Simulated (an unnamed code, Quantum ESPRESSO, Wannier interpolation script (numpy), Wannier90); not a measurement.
# Do two codes agree on the Hall response of Fe4N?, part 2 of 2

Aim: run one cell of Fe4N through two programs and see how far the Hall conductivities agree.

unnamed code, and Quantum ESPRESSO with Wannier90; PBE, plane waves, spinors with spin–orbit coupling; Wannier interpolation.

So far, Hall vector (S/cm): step 4 (sums over the zone) -1050.

### Step 7. Overlaps, projections and spin matrices

Level of this step: PBE plane-wave DFT on spinors with spin-orbit coupling, PseudoDojo norm-conserving fully relativistic potentials; Wannier functions (Quantum ESPRESSO).

Overlaps between neighbouring points give spreads and the position operator; the spin matrices serve the spin current.

The input, pw2wan.in:

```
&inputpp
  outdir = './tmp', prefix = 'w', seedname = 'w'
  write_mmn = .true., write_amn = .true., write_spn = .true., spn_formatted = .true.
/
```

The run is started by

```console
OMP_NUM_THREADS=1 mpirun -n 4 pw2wannier90.x -in pw2wan.in > pw2wannier90.out
```

The log of the run:

```text
[excerpt: banner, timings and solver notes left out]
[banner, memory and clock lines left out]
     Reading nscf_save data
     ./tmp/w.save/
     IMPORTANT: XC functional enforced from input :
     Exchange-correlation= PBE
                           (   1   4   3   4   0   0   0)
     Any further DFT definition will be discarded
     Please, verify this is what you really want
     Reading collected, re-writing distributed wavefunctions
      Spin CASE ( non-collinear )
  Wannier mode is: standalone
  -----------------
  *** Reading nnkp
  -----------------
[...]
0.000000    0.500000    0.500000  1  1  1    1.000000
[... cut ...]
  *** Compute  A projections
  Number of local k points =       64
  AMN calculated
  ---------------
  *** Compute  M
  ---------------
  Number of local k points =       64
  MMN calculated
  ------------------
  *** Compute  Spin
  ------------------
  Number of local k points =       64
  SPIN calculated
  *** Orbital terms are not computed
  *** SHC terms are not computed
  ----------------
  *** Write bands
  ----------------
  *** Plot info is not printed
  *** Parity info is not printed
  ------------
  *** Stop pp
  ------------
     Internal routines:
     Internal routines:
```

### Step 8. Subspace and localisation

Wannier90 first disentangles the subspace, then fixes the gauge.

The input, w.win:

```
num_wann = 80
num_bands = 162
exclude_bands = 1-32
dis_win_max = 71.98
dis_froz_max = 22.11
dis_num_iter = 200
dis_conv_tol = 1e-7
dis_mix_ratio = 0.8
num_iter = 200
conv_tol = 1e-6
conv_window = 4
num_print_cycles = 50
guiding_centres = true
spinors = true
spn_formatted = true
write_u_matrices = true
begin projections
f=0.000000,0.500000,0.500000:s;p;d
f=0.500000,0.500000,0.000000:s;p;d
f=0.500000,0.000000,0.500000:s;p;d
f=0.000000,0.000000,0.000000:s;p;d
f=0.500000,0.500000,0.500000:s;p
end projections
begin unit_cell_cart
ang
 3.67367300 0.00000000 0.00000000
 0.00000000 3.67367300 0.00000000
 0.00000000 0.00000000 3.67367300
end unit_cell_cart
begin atoms_frac
Fe 0.00000000 0.50000000 0.50000000
Fe 0.50000000 0.50000000 0.00000000
Fe 0.50000000 0.00000000 0.50000000
Fe 0.00000000 0.00000000 0.00000000
N 0.50000000 0.50000000 0.50000000
end atoms_frac
mp_grid = 4 4 4
begin kpoints
 0.0000000000 0.0000000000 0.0000000000
 0.0000000000 0.0000000000 0.2500000000
 0.0000000000 0.0000000000 0.5000000000
 ... (the rest of the uniform mesh)
end kpoints
```

The run is started by

```console
OMP_NUM_THREADS=1 mpirun -n 4 wannier90.x w > wannier90.out
```

The log of the run:

```text
[excerpt: banners, tables of k-points and intermediate centres left out]
                                    SYSTEM
                                    ------
                              Lattice Vectors (Ang)
                    a_1     3.673673   0.000000   0.000000
                    a_2     0.000000   3.673673   0.000000
                    a_3     0.000000   0.000000   3.673673
                   Unit Cell Volume:      49.57943  (Ang^3)
                        Reciprocal-Space Vectors (Ang^-1)
                    b_1     1.710328   0.000000   0.000000
[...]
 All done: wannier90 exiting
```

Numbers from this step:

```
gauge-invariant spread : 41.09 Å²
diagonal spread        : 0.002164 Å²
off-diagonal spread    : 12.16 Å²
total spread           : 53.26 Å²
```

Interpolated by postw90 (geninterp) along a path through the zone, the model misses the run's bands near the Fermi energy by 7.1 meV r.m.s. (92 meV at most).

### Step 9. Berry-phase sums

The same sums are made on Wannier90's model.

A script takes Wannier90's subspace and gauge as they are, with no iterations of its own, and reads the exact spin matrices. Pairs of states closer than 0.02 eV are damped in the spin and orbital sums (the key broadening serves the optics alone). Meshes are rounded to multiples of the Wannier mesh, and the results are averaged over the point group, which imposes its zeros and equalities. Vectors are given as (σ_yz, σ_zx, σ_xy). The axis is that of the majority spin, which the programs print as a positive magnetization (up less down electrons); the magnetic moment of electrons points against their spin, so papers that count along it give the other sign.

The input, berry.in:

```
seed = w
model = wannier90
reduce_mesh = true
fermi_energy = 19.10597
temperature = 300
threads = 4
electrons = 37
moments = 1.136 1.135 1.135  1.135 1.135 1.136  1.135 1.136 1.135  1.540 1.540 1.540  0.019 0.019 0.019
meshes = 16 16 16  40 40 40  56 56 56
outer_window = 0.5 71.98
frozen_window = 0.5 22.11
broadening = 0.2
plane = -0.0 -0.5 -0.5  0 1 0  0 0 1
plane_points = 61
node_window = 0.2
node_mesh = 10
```

The run is started by

```console
python berry.py berry.in
```

The log of the run:

```text
Wannier interpolation of Berry-phase quantities

 bands 162, functions 80, k-points 64 (4 4 4), neighbours 6
 states in the outer window: 152 to 161; frozen: 48 to 51
 subspace: Omega_I = 41.0922 A^2 [...]; least singular value of the projections 2.39e-01; [...]; share on the trial orbitals 0.9876
 total spread 53.2564 A^2
   n      centre (A)                     spread (A^2)
   1    0.2550    1.4840    1.3879     0.8579
   2    0.2311    1.3029    1.9973     0.8012
   3    0.1599    1.6619    2.4340     0.8313
   4    0.1049    1.7359    1.2147     0.8090
   5   -0.5390    1.7011    1.7236     0.8679
   6   -0.5223    1.6713    1.9116     0.8437
[...]
sums are averaged over 12 operations of the point group (6 with time reversal)
 Fermi level of the model for 37 electrons at 300 K: 19.1194 eV (+13 meV from the typed one)
 model ready after 31 s

 anomalous Hall conductivity at the Fermi level (S/cm)
   mesh            T = 0: yz          zx          xy    |  T: yz          zx          xy       seconds   points summed
   16   16   16       -736.5      -736.5      -736.5  |      -941.2      -941.2      -941.2      22.1      4096
   40   40   40      -1297.1     -1297.1     -1297.1  |     -1062.7     -1062.7     -1062.7      39.7      7424
   56   56   56      -1126.0     -1126.0     -1126.0  |     -1004.1     -1004.1     -1004.1      98.2     18432
 mesh 16 16 16: spin Hall z:xy x:yz y:zx    -102.5    -102.5    -102.5; orbital    2042.8    2042.8    2042.8; Nernst  -4.173  -4.173  -4.173
 mesh 40 40 40: spin Hall z:xy x:yz y:zx     -74.5     -74.5     -74.5; orbital    2048.2    2048.2    2048.2; Nernst  -2.841  -2.841  -2.841
 mesh 56 56 56: spin Hall z:xy x:yz y:zx     -78.6     -78.6     -78.6; orbital    2032.1    2032.1    2032.1; Nernst  -2.957  -2.957  -2.957
 largest part removed by the averaging on the shifted mesh 16 16 16 (noise of model and mesh): ahc 96, shc 70, ohc 136

 at the Fermi level, T = 300 K: states below 37.000, density of states 6.820 /eV a cell
 anomalous Nernst conductivity yz zx xy (A/(m K)):    -2.957    -2.957    -2.957
 plasma energies xx yy zz (eV):    4.113    4.113    4.113
 spin moment of the model (muB):    5.392    5.392    5.392
 orbital moment about the atoms (muB):   0.1674   0.1674   0.1674
 spin Hall conductivity ((hbar/e) S/cm); rows current, columns field
   x         0.0       73.2      -73.2
           -62.9       18.2      -78.6
            62.9       78.6      -18.2
   y       -18.2       62.9       78.6
           -73.2        0.0       73.2
           -78.6      -62.9       18.2
   z        18.2      -78.6      -62.9
            78.6      -18.2       62.9
            73.2      -73.2        0.0
 orbital (atom-centred) Hall conductivity ((hbar/e) S/cm); rows current, columns field
   x         0.0      -14.2       14.2
             3.3        8.5     2032.1
            -3.3    -2032.1       -8.5
   y        -8.5       -3.3    -2032.1
            14.2        0.0      -14.2
          2032.1        3.3        8.5
   z         8.5     2032.1        3.3
         -2032.1       -8.5       -3.3
           -14.2       14.2        0.0
[...]
curvature map on 61 x 61 points: largest |Omega| x y z (A^2)      236.6     2058.4     1708.3

 touching points of neighbouring bands within 0.2 eV: 40 found (35 s; the search isn't exhaustive)
    k (fractional)              lower band  E-EF (eV)  Chern number
   0.0011  -0.0007  -0.0004       38       0.158 line or unresolved
  -0.2067  -0.1491  -0.2079       37       0.048 line or unresolved
   0.2379  -0.1954   0.1833       36       0.061 line or unresolved
   0.0366   0.3106   0.4249       36      -0.119 line or unresolved
  -0.2243   0.2219   0.2234       36       0.067 line or unresolved
   0.2213   0.2199  -0.2205       36       0.067 line or unresolved
  -0.1900  -0.1855   0.2039       37       0.078 line or unresolved
  -0.2334  -0.1361   0.2005       37       0.038 line or unresolved
   0.2102  -0.2807  -0.0941       37       0.002 line or unresolved
   0.1246  -0.1639  -0.1507       38       0.149 line or unresolved
   0.2518  -0.1788  -0.1861       37       0.073 line or unresolved
  -0.1902   0.2877   0.1386       37       0.053 line or unresolved
   0.2219   0.2207   0.2153       36       0.069 line or unresolved
   0.4397   0.0287   0.3067       36      -0.122 line or unresolved
  -0.0338   0.0429  -0.2337       38       0.174 line or unresolved
   0.2052  -0.1515  -0.2137       37       0.053 line or unresolved
   0.2942   0.1378  -0.1908       37       0.054 line or unresolved
   0.3377  -0.1840   0.1054       37       0.070 line or unresolved
   0.4187   0.3043   0.1994       36      -0.098 line or unresolved
  -0.1958   0.1595   0.2720       37       0.058 line or unresolved
   0.3162   0.3161   0.3157       37      -0.004       +1
  -0.4999  -0.1431   0.4699       37      -0.011 line or unresolved
   0.1116   0.3366  -0.1804       37       0.075 line or unresolved
  -0.1723  -0.1360   0.0991       38       0.163 line or unresolved
   0.0008   0.4156   0.2944       36      -0.083 line or unresolved
  -0.1383  -0.3733  -0.1400       37       0.119 line or unresolved
  -0.1453   0.4972   0.4650       37      -0.015 line or unresolved
   0.1722  -0.3678  -0.0890       38       0.099 line or unresolved
  -0.0749  -0.3709   0.1792       38       0.094 line or unresolved
  -0.0904  -0.2636  -0.2663       38       0.023 line or unresolved
  -0.3676  -0.0830   0.1763       38       0.094 line or unresolved
  -0.0827   0.1750  -0.3662       38       0.092 line or unresolved
  -0.2721  -0.0875  -0.2618       38       0.023 line or unresolved
   0.4926   0.4769  -0.1384       37       0.001 line or unresolved
   0.4747   0.4977  -0.1394       37      -0.002 line or unresolved
  -0.1344   0.4839   0.4996       37       0.008 line or unresolved
  -0.2810  -0.2833   0.4061       38       0.030       +1
  -0.1412  -0.1357   0.4140       37       0.164 line or unresolved
  -0.4405   0.2877   0.0007       36      -0.083 line or unresolved
   0.4987  -0.2825  -0.2820       37      -0.084       -1

 done after 259 s
```

Run time: 4.3 min. Hardware: 4 threads; peak memory 1.1 GiB.

The model follows the run's bands within 1.5 eV of the Fermi energy to 7.1 meV r.m.s. and 92 meV at worst, inside the 50 and 400 meV that were set as limits.

On the meshes from coarse to fine the Hall conductivity along the spin axis at 300 K reads -1630, -1841 and -1739 S/cm. The last step changes it by about 6 %.

### Step 10. The two chains compared

Potentials: norm-conserving in the unnamed code, norm-conserving in Quantum ESPRESSO (the same PseudoDojo files). Cutoffs 980 and 1047.6 eV, self-consistent meshes 6×6×6 and 6×6×6, smearing 0.05 and 0.05 eV.

```
                                              quantity   unnamed  Quantum ESPRESSO
          Hall conductivity along the spin axis (S/cm)     -1819             -1739
miss along the path near the Fermi energy, r.m.s. (eV)  0.004735            0.0071
```

The runs together, line yz. Table of anomalous Hall conductivity, yz by shift of the Fermi energy, zero at the neutral filling:

```csv
shift of the Fermi energy (eV),unnamed code (S/cm),Quantum ESPRESSO (S/cm)
-1.50,-231,-204
-1.40,-691,-675
-1.35,-572,-569
-1.25,-132,-132
-1.20,-102,-102
-1.10,-4.6,-2.6
-1.00,-148,-53.5
-0.95,-265,-175
-0.85,-173,-151
-0.75,-355,-382
-0.70,-503,-494
-0.60,-294,43.6
-0.55,-151,-9.8
-0.45,-57.5,-93.3
-0.35,-197,-199
-0.30,-176,-184
-0.20,-694,-706
-0.10,-1174,-1171
-0.05,-1170,-1180
0.00,-1050,-1004
0.05,-887,-778
0.10,-729,-603
0.20,-524,-470
0.30,-452,-410
0.35,-509,-391
0.45,-439,-238
0.55,-616,-410
0.60,-706,-515
0.70,-382,-333
0.75,-309,-292
0.85,-402,-462
0.95,-341,-366
1.00,-263,-254
1.10,-187,-198
1.20,-32.5,-83.7
1.25,-161,-175
1.35,-412,-546
1.40,-342,-410
1.50,-36.9,-7.4
```

### Step 11. A check by hand

The volume an atom is 9.92 Å³, and its cube root, d = 2.15 Å, serves as a length scale. One conductance quantum over that length gives (e²/h)/d = 3.874×10⁻⁵ S / 2.15×10⁻⁸ cm = 1802 S/cm. The computed -1739 S/cm is -0.97 of that. For a sample with a resistivity of 50 μΩ cm (σ = 2×10⁴ S/cm, a value assumed for the example) the Hall angle would be -1739/20000 = -8.7 %.

### Step 12. Results

```
Hall conductivity along the spin axis, unnamed          : -1819 S/cm
Hall conductivity along the spin axis, Quantum ESPRESSO : -1739 S/cm
```

The Hall conductivities, -1819 and -1739, differ by 4.4 % of the larger, which lies inside the last mesh step of the sums (401), so no difference between the programs is shown. In doubt for the unnamed code: the Hall value (not converged in the mesh). A shift of the Fermi energy by ±0.1 eV moves the largest component of the unnamed-code model between -1174 and -729 S/cm. Over the scan the two curves (yz) lie furthest apart at a shift of -0.60 eV (-294 against 43.6), which is 29 % of the larger curve's peak. Both models are summed by one script on like meshes, so this tests the states and the Wannier functions, not the sum. The spin operators differ too: projected for the unnamed code, exact for Quantum ESPRESSO. postw90, at 0 K, on coarse meshes and at the typed Fermi energy, gives a Hall vector of (-590, -560, -526) S/cm on 12×12×12; sums at 0 K on such meshes scatter widely, and this one lies far from the dense value. The self-consistent runs give net moments of 9.29 and 9.30 μB a cell. No headline spin Hall value is taken, since the listed components don't have their spin along these moments. Only the intrinsic part is computed; wherever there are carriers, scattering adds side-jump and skew parts of either sign. The typed magnetic state was kept; it was not shown to be the lowest, and a real sample may order otherwise. The cell comes from a database of computed structures and need not be a phase that has been made.

[Logs and program files are shortened in this print: banners, set-up blocks, solver, clock and traceback lines can be left out without a mark of their own.]

[Logs are printed without paths, hosts, clocks, repeated set-up lines and the standing remarks that a program may print on its own settings, such as how far it seeks lower states.]

[Hosts, paths, dates, database ids (printed as entryN), source tags and the programs' standing remarks are cut or masked in the printed files.]

[Where a cell is said to come from a database of computed structures, the database is the Materials Project.]

[Lattice constants of own cells that a recipe calls measured were typed without a cited source.]

[This study's Quantum ESPRESSO runs used version 7.5.]
